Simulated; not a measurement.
## Where Au_Sr puts its levels in the gap of SrO (Fm-3m)

Wanted: the transition levels of a substitutional impurity in SrO (Fm-3m), from a cell of 54 host atoms with 1 Sr taken out and 1 Au put in.

Method: place-levels on r2SCAN runs: charge-transition levels and formation energies with image-charge correction and potential alignment at the atomic sites; PAW set soft_1.

## (1) The structure

The cell holds 54 atoms: 26 Sr, 27 O and 1 Au. Its edges and angles: a = 10.947 Å, b = 10.947 Å, c = 10.947 Å, α = 60.0°, β = 60.0°, γ = 60.0°. It derives from SrO (space group Fm-3m). Nearest the centre at fractional (0.500, 0.500, 0.500): Au27 at 0.00 Å, O30 at 2.58 Å, O36 at 2.58 Å, O52 at 2.58 Å, O48 at 2.58 Å, O46 at 2.58 Å, O34 at 2.58 Å, Sr11 at 3.65 Å.

As a file:

```xyz
54
Lattice="0.0000 7.7404 7.7404 7.7404 0.0000 7.7404 7.7404 7.7404 0.0000" Properties=species:S:1:pos:R:3 pbc="T T T"
Sr    2.5801    2.5801    2.5801
O     0.0000    0.0000    0.0000
Sr    5.1603    5.1603    2.5801
O     2.5801    2.5801    0.0000
Sr    7.7404    7.7404    2.5801
O     5.1603    5.1603    0.0000
Sr    5.1603    2.5801    5.1603
O     2.5801    0.0000    2.5801
Sr    7.7404    5.1603    5.1603
O     5.1603    2.5801    2.5801
Sr   10.3205    7.7404    5.1603
O     7.7404    5.1603    2.5801
Sr    7.7404    2.5801    7.7404
O     5.1603    0.0000    5.1603
Sr   10.3205    5.1603    7.7404
O     7.7404    2.5801    5.1603
Sr   12.9007    7.7404    7.7404
O    10.3205    5.1603    5.1603
Sr    2.5801    5.1603    5.1603
O     0.0000    2.5801    2.5801
Sr    5.1603    7.7404    5.1603
O     2.5801    5.1603    2.5801
Sr    7.7404   10.3205    5.1603
O     5.1603    7.7404    2.5801
Sr    5.1603    5.1603    7.7404
O     2.5801    2.5801    5.1603
Au    7.7404    7.7404    7.7404
O     5.1603    5.1603    5.1603
Sr   10.3205   10.3205    7.7404
O     7.7404    7.7404    5.1603
Sr    7.7404    5.1603   10.3205
O     5.1603    2.5801    7.7404
Sr   10.3205    7.7404   10.3205
O     7.7404    5.1603    7.7404
Sr   12.9007   10.3205   10.3205
O    10.3205    7.7404    7.7404
Sr    2.5801    7.7404    7.7404
O     0.0000    5.1603    5.1603
Sr    5.1603   10.3205    7.7404
O     2.5801    7.7404    5.1603
Sr    7.7404   12.9007    7.7404
O     5.1603   10.3205    5.1603
Sr    5.1603    7.7404   10.3205
O     2.5801    5.1603    7.7404
Sr    7.7404   10.3205   10.3205
O     5.1603    7.7404    7.7404
Sr   10.3205   12.9007   10.3205
O     7.7404   10.3205    7.7404
Sr    7.7404    7.7404   12.9007
O     5.1603    5.1603   10.3205
Sr   10.3205   10.3205   12.9007
O     7.7404    7.7404   10.3205
Sr   12.9007   12.9007   12.9007
O    10.3205   10.3205   10.3205
```

Screening for the image-charge correction: ε∞ = 3.86, ε0 = 21.43, computed on the host (DFPT, PBEsol, on the r2SCAN cell), and a cell off the functional's own equilibrium shifts the ionic part.

The cell's shortest repeat is 10.9 Å.

## (2) The runs of each charge state

A transition level is the Fermi level at which two charge states cost the same, so each charge needs its own total energy, at its own relaxed structure.

Random displacements of about 0.05 Å break the site symmetry at the start, so that the relaxation can reach a distorted minimum if there is one. Forces are taken at one point at (¼, ¼, ¼). The cell holds 1 electron more than the neutral one, with a uniform background that keeps it neutral on the whole.

The sampling was tested on the host first: at the k-points planned (1x1x1 shifted 0.25 0.25 0.25) its energy lies 0.003 eV an atom from the dense-mesh value, under the bound of 0.02 eV set for this test; that bounds the host's error, not the defect's.

One of the inputs; charge, spin and start change from state to state.

qm1.relax/input.yaml reads:

```yaml
crystal:
  lattice:
    - [0.0, 2.58013597, 2.58013597]
    - [2.58013597, 0.0, 2.58013597]
    - [2.58013597, 2.58013597, 0.0]
  atoms:
    - { symbol: Sr, position: [0.5, 0.5, 0.5] }
    - { symbol: O, position: [0.0, 0.0, 0.0] }
  supercell: [3, 3, 3]
  defects: [{ substitution: { at: 26, symbol: Au } }]
total_charge: -1
basis:
  ecutwfc: 500
  xc_grid: 2
hamiltonian:
  xc: r2scan
  pseudopotentials: { kind: paw, paw: { folder: soft_1 } }
kpoints:
  mp_grid: { grid: [1, 1, 1], shift: [0.25, 0.25, 0.25] }
scf:
  occupations: { method: fixed }
  max_iter: 80
output:
  forces: true
  charged_corrections: { epsilon: 3.86, static_epsilon: 21.43 }
relax:
  f_tol: 0.02
  max_steps: 80
  random_displacement: { amplitude: 0.05, seed: 77 }
checkpoint:
  write: "../qm1.relax.run"
  compress: false
  write_wavefunctions: true
  write_every: 100000
```

Started as:

```console
> dft run input.yaml --threads 4 --pin off --max-ram 15073MiB --backend cpu --events-out ev --progress --plain --runs-dir out
```

Defect states can disperse in a cell of this size, so the energy is taken again at a 2×2×2 shifted mesh, on the relaxed structure.

The run of this state that the levels use, under r2SCAN:

qm1.point/input.yaml reads:

```yaml
crystal:
  checkpoint: "../qm1.relax.run"
  host: checkpoint
total_charge: -1
basis:
  ecutwfc: 500
  xc_grid: 2
hamiltonian:
  xc: r2scan
  pseudopotentials: { kind: paw, paw: { folder: soft_1 } }
kpoints:
  mp_grid: { grid: [2, 2, 2], shift: [0.5, 0.5, 0.5] }
scf:
  occupations: { method: fermi_dirac, width: 0.01 }
  max_iter: 80
output:
  forces: true
  eigenvalues: true
  charged_corrections:
    epsilon: 3.86
    static_epsilon: 21.43
    defect_position: [0.5, 0.5, 0.5]
  eigenstates: { localisation: true }
  populations: true
  band_densities: [{ bands: [v1, v1] }, { bands: [c1, c1] }]
  write_density: true
  write_potential: true
  volumetric_format: npy
  elf: true
checkpoint:
  read: "../qm1.relax.run"
  write: "../qm1.point.run"
  compress: false
  write_wavefunctions: false
  write_every: 100000
```

Relaxations under r2SCAN at one point at (¼, ¼, ¼); times on 4 threads of Arm Neoverse V2, shared host:

| charge | moment (μB) | occupations | outcome | steps | largest displacement against the far atoms (Å) | time |
| --- | --- | --- | --- | --- | --- | --- |
| −1 | 0 | fixed | converged | 27 | 0.99 | 8.6 min |
| 0 | 1 | fixed | converged | 17 | 0.40 | 12 min |
| +1 | 0 | fixed | not converged | - | - | 1.7 min |
| +1 | 0 | fermi-dirac | converged | 12 | 0.46 | 5.2 min |
| +1 | 2 | fixed | converged | 5 | 0.14 | 5 min |

Single points under r2SCAN at a 2×2×2 shifted mesh; times on 4 threads of Arm Neoverse V2, shared host:

| charge | moment (μB) | occupations | outcome | time |
| --- | --- | --- | --- | --- |
| −1 | 0 | fermi-dirac | converged | 2.4 min |
| 0 | 1 | fermi-dirac | converged | 4.5 min |
| +1 | 0 | fermi-dirac | converged | 2.3 min |
| +1 | 2 | fermi-dirac | converged | 4.9 min |

Distances (Å) from Au27 to the nearest atoms after relaxation with r2SCAN:

| charge | moment (μB) | 1. | 2. | 3. | 4. | 5. | 6. |
| --- | --- | --- | --- | --- | --- | --- | --- |
| −1 | 0 | O 2.13 | O 2.13 | Sr 2.88 | O 2.96 | O 2.97 | Sr 3.25 |
| 0 | 1 | O 2.18 | O 2.18 | O 2.78 | O 2.78 | O 2.78 | O 2.78 |
| +1 | 0 | O 2.12 | O 2.12 | O 2.12 | O 2.12 | O 2.91 | O 2.91 |
| +1 | 2 | O 2.44 | O 2.44 | O 2.46 | O 2.46 | O 2.46 | O 2.46 |

## (3) Placing the levels, r2SCAN

A charged cell interacts with its images and the background, and its potential has another zero than the host's. place-levels removes the first by a point-charge model, screened by the static dielectric constant since the ions have relaxed around the charge, and the second by comparing potentials at atoms far from the defect.

The host is a run of the defect-free crystal in the same cutoffs, grids and k-points, so that basis and sampling errors cancel in part in the differences. Its band edges come from a run of the primitive cell that searches the zone for them. Chemical potentials are energies per atom of Sr (fcc) and Au (fcc), run with the same functional and cutoff.

levels.point.yaml reads:

```yaml
host:
  run: host.point.run
  levels_from: { run: edges.point.run }
states: [qm1.point.run, q0_M1.point.run, qp1.point.run, qp1_M2.point.run]
geometry_from:
  qm1.point.run: qm1.relax.run
  q0_M1.point.run: q0_M1.relax.run
  qp1.point.run: qp1.relax_smeared.run
  qp1_M2.point.run: qp1_M2.relax.run
chemical_potentials:
  Sr:
    energy: -3555.131429
    dataset: "<sha256 of the dataset>"
  Au:
    energy: -13165.138693
    dataset: "<sha256 of the dataset>"
epsilon: 3.86
static_epsilon: 21.43
vertical:
  - { from: qm1.point.run, to: qm1.point_neutral.run }
  - { from: qp1.point.run, to: qp1.point_neutral.run }
  - { from: qp1_M2.point.run, to: qp1_M2.point_neutral.run }
```

Started as:

```console
> dft place-levels levels.point.yaml -- --threads 4 --pin off --max-ram 15073MiB
```

Numbers of over 12 decimals in the logs are rounded to 6 here.

What it wrote:

```text
[... repeated set-up lines and file paths are left out, and long positions are rounded to six places ...]
(+1/0) 1.028 eV above the valence edge, 2.770 eV under the conduction edge
(0/-1) 1.085 eV above the valence edge, 2.714 eV under the conduction edge
formation energy of charge +1: +5.840 eV with the Fermi level at the valence edge
formation energy of charge 0: +6.869 eV with the Fermi level at the valence edge
formation energy of charge -1: +7.954 eV with the Fermi level at the valence edge
vertical -1 to 0: no energy, since no alignment is typed
  the change from vertical[0].from (qm1.point.run) to vertical[0].to (qm1.point_neutral.run): by its potential at epsilon 3.86 it stands at 0.502 0.558 0.501, with an rms radius of about 3.8 Å (2.2 2.2 2.2 Å across the planes of the cell's vectors); [...]
vertical +1 to 0: no energy, since no alignment is typed
  the change from vertical[1].from (qp1.point.run) to vertical[1].to (qp1.point_neutral.run): by its potential at epsilon 3.86 it stands at 0.500 0.500 0.499, with an rms radius of about 2.2 Å (1.3 1.3 1.3 Å across the planes of the cell's vectors); [...]
vertical +1 to 0: no energy, since no alignment is typed
  the change from vertical[2].from (qp1_M2.point.run) to vertical[2].to (qp1_M2.point_neutral.run): by its potential at epsilon 3.86 it stands at 0.500 0.499 0.500, with an rms radius of about 2.6 Å (1.5 1.5 1.5 Å across the planes of the cell's vectors); [...]
  edges by r2scan of host.levels_from (edges.point.run), its mesh sampled to repeats of 32.84 Å (the valence edge +0.086 eV and the conduction edge -0.223 eV from those of the host's own run), gap 3.799 eV; the host is sampled to repeats of 21.89 Å
  the defect's cells are sampled to repeats of 21.89 Å, like sampling
  charge +1: -121042.6298 eV with its correction of +0.174 eV, at epsilon 21.43, aligned at sites: +0.0742 eV, mean over 21 atomic sites at or beyond 5.47 Å from the defect at [0.5000, 0.5000, 0.5000], with +0.000000 for the charge's moments and without [...]
  charge 0: +0.000 eV for its dipole among its images, +0.000 omitted
  charge -1: -121025.4846 eV with its correction of +0.063 eV, at epsilon 21.43, aligned at sites: +0.0366 eV, mean over 21 atomic sites at or beyond 5.47 Å from the defect at [0.5000, 0.5000, 0.5000], with -0.000000 for the charge's moments and without [...]
  charge +1: states[3] (qp1_M2.point.run) stands 0.519 eV higher, with a moment of 2.00 μB against 0.00
  of states[2] (qp1.point.run): its alignment with the host at atomic sites is doubtful: the cell is too small to show whether the defect's potential has decayed: take a larger one
  of states[1] (q0_M1.point.run): its alignment with the host at atomic sites is doubtful: the cell is too small to show whether the defect's potential has decayed: take a larger one; stability_check_not_made
  of states[0] (qm1.point.run): it parts from the run at its places by a charge that spreads by about 2.2 Å along one vector (1.5 Å or more is wide), by its potential at epsilon 3.86, taken for that of held ions (one typed too small widens it), where the cell [...]
  of states[3] (qp1_M2.point.run): its alignment with the host at atomic sites is doubtful: the cell is too small to show whether the defect's potential has decayed: take a larger one; stability_check_not_made
  of vertical[0].from (qm1.point.run): it parts from the run at its places by a charge that spreads by about 2.2 Å along one vector (1.5 Å or more is wide), by its potential at epsilon 3.86, taken for that of held ions (one typed too small widens it), where [...]
  vertical[0].to (qm1.point_neutral.run): levels filled in part (TS 0.009 eV): its energy is of no whole electron's
  of vertical[0].to (qm1.point_neutral.run): stability_check_not_made
  of vertical[1].to (qp1.point_neutral.run): stability_check_not_made
  of vertical[2].from (qp1_M2.point.run): stability_check_not_made
  of vertical[2].to (qp1_M2.point_neutral.run): it set out from the moments of a save, which an earlier run chose (saved_moments_taken); stability_check_not_made
```

The job ended after 0.51 s (4 threads of Arm Neoverse V2, shared host).

Levels between the charges placed, in eV above the valence top:

|  | gap (eV) | (+1/0) | (0/−1) |
| --- | --- | --- | --- |
| r2SCAN | 3.80 | 1.03 | 1.09 |

Corrections by state:

| charge | moment (μB) | image terms and alignment (eV) | band filling (eV) | ε used | over the lowest of its charge, as the program ranks them, band filling apart (eV) |
| --- | --- | --- | --- | --- | --- |
| +1 | 0.0 | 0.174 | - | 21.43 | 0.000 |
| 0 | 1.0 | 0.000 | - | - | 0.000 |
| −1 | 0.0 | 0.063 | - | 21.43 | 0.000 |
| +1 | 2.0 | 0.176 | - | 21.43 | 0.519 |

The charged structures listed were also run neutral, and place-levels reads from each pair, by the potential or the spins, how wide the charge is by which they differ; that can be the carrier of either run.

| charge | rms radius (Å) | spread where it is widest against the cell (Å) | wide from (Å) | reading |
| --- | --- | --- | --- | --- |
| +1 | 2.2 | 1.30 | 1.55 | narrow |
| −1 | 3.8 | 2.23 | 1.55 | wide |

The neutral runs of these pairs need not share the spin of the lowest neutral state, and very wide values only mean spread over the cell.

From the program's caveats on the states, each cut to its opening words:

- charge +1, 0 (1 μB), −1, +1 (2 μB): its alignment with the host at atomic sites is doubtful: the cell is too small to show whether the defect's potential has decayed: take a larger one
- charge 0 (1 μB), +1 (2 μB): flagged: stability check not made
- charge −1: it parts from the run at its places by a charge that spreads by about 2.2 Å along one vector (1.5 Å or more is wide), by its potential at epsilon 3.86, taken [...]

Chemical potentials of the elements' reference phases, run alike. Formation energy by charge state (elemental references; gap 3.80 eV):

| charge | at valence top (eV) | at conduction bottom (eV) | correction included (eV) |
| --- | --- | --- | --- |
| +1 | 5.84 | 9.64 | 0.17 |
| 0 | 6.87 | 6.87 | 0.00 |
| −1 | 7.95 | 4.16 | 0.06 |

(Fermi level (eV), lowest formation energy (eV)): (0.00, 5.84), (0.35, 6.19), (0.69, 6.53), (1.04, 6.87), (1.38, 6.57), (1.73, 6.23), (2.07, 5.88), (2.42, 5.54), (2.76, 5.19), (3.11, 4.85), (3.45, 4.50), (3.80, 4.16)

## (4) Summary of results

```json
{"gap of the host": "3.80 eV (r2SCAN)", "level (plus 1/0)": "1.03 eV above the valence top", "level (0/minus 1)": "1.09 eV above the valence top", "lowest of the charges placed, just above the valence top (0.02 eV)": "+1", "lowest of the charges placed, just below the conduction bottom (0.02 eV)": "−1", "lowest formation energy at mid-gap of the charges run, elemental references": "6.05 eV"}
```

**Reading.** Of the charges placed (−1, 0 and +1), the lowest changes at 1.03 eV (+1/0) and 1.09 eV (0/−1) above the valence top, in a gap of 3.80 eV. Charges above +1 and below −1 were not placed, so these runs say nothing of levels that involve them. States placed: +1 at 0 μB and 2 μB; 0 at 1 μB; −1 at 0 μB. Other spin states or structures, where not listed, weren't placed. At charge −1 the atom put in ends up to 1.0 Å from its starting place, so the name tells the start alone and the levels can join different sites. Au is taken at its element; compounds, which aren't counted here, bound the chemical potentials and would shift these formation energies. The program doubts the alignment of potentials for at least one state, a sign that the cell is small. Keep in mind: r2SCAN makes the gap too small and tends to spread out bound carriers; where a gas molecule sets a chemical potential or the host's formation energy, its binding is uncorrected; spin–orbit coupling, which can matter with heavy atoms, is left out.

[Logs are printed without paths, hosts, clocks, repeated set-up lines and the standing remarks that a program may print on its own settings, such as how far it seeks lower states.]

[Hosts, paths, dates, database ids (printed as entryN), source tags and the programs' standing remarks are cut or masked in the printed files.]

[Where a table of states has a column of steps, it counts the stored structures, which are thinned; the runs took as many ionic steps or more.]

[A defect's name tells the site on which it was built; relaxed atoms can leave that site.]

[For some hosts the program warned that the k-mesh of the response run may be too coarse for force constants and the static dielectric constant; such warnings are not shown here.]
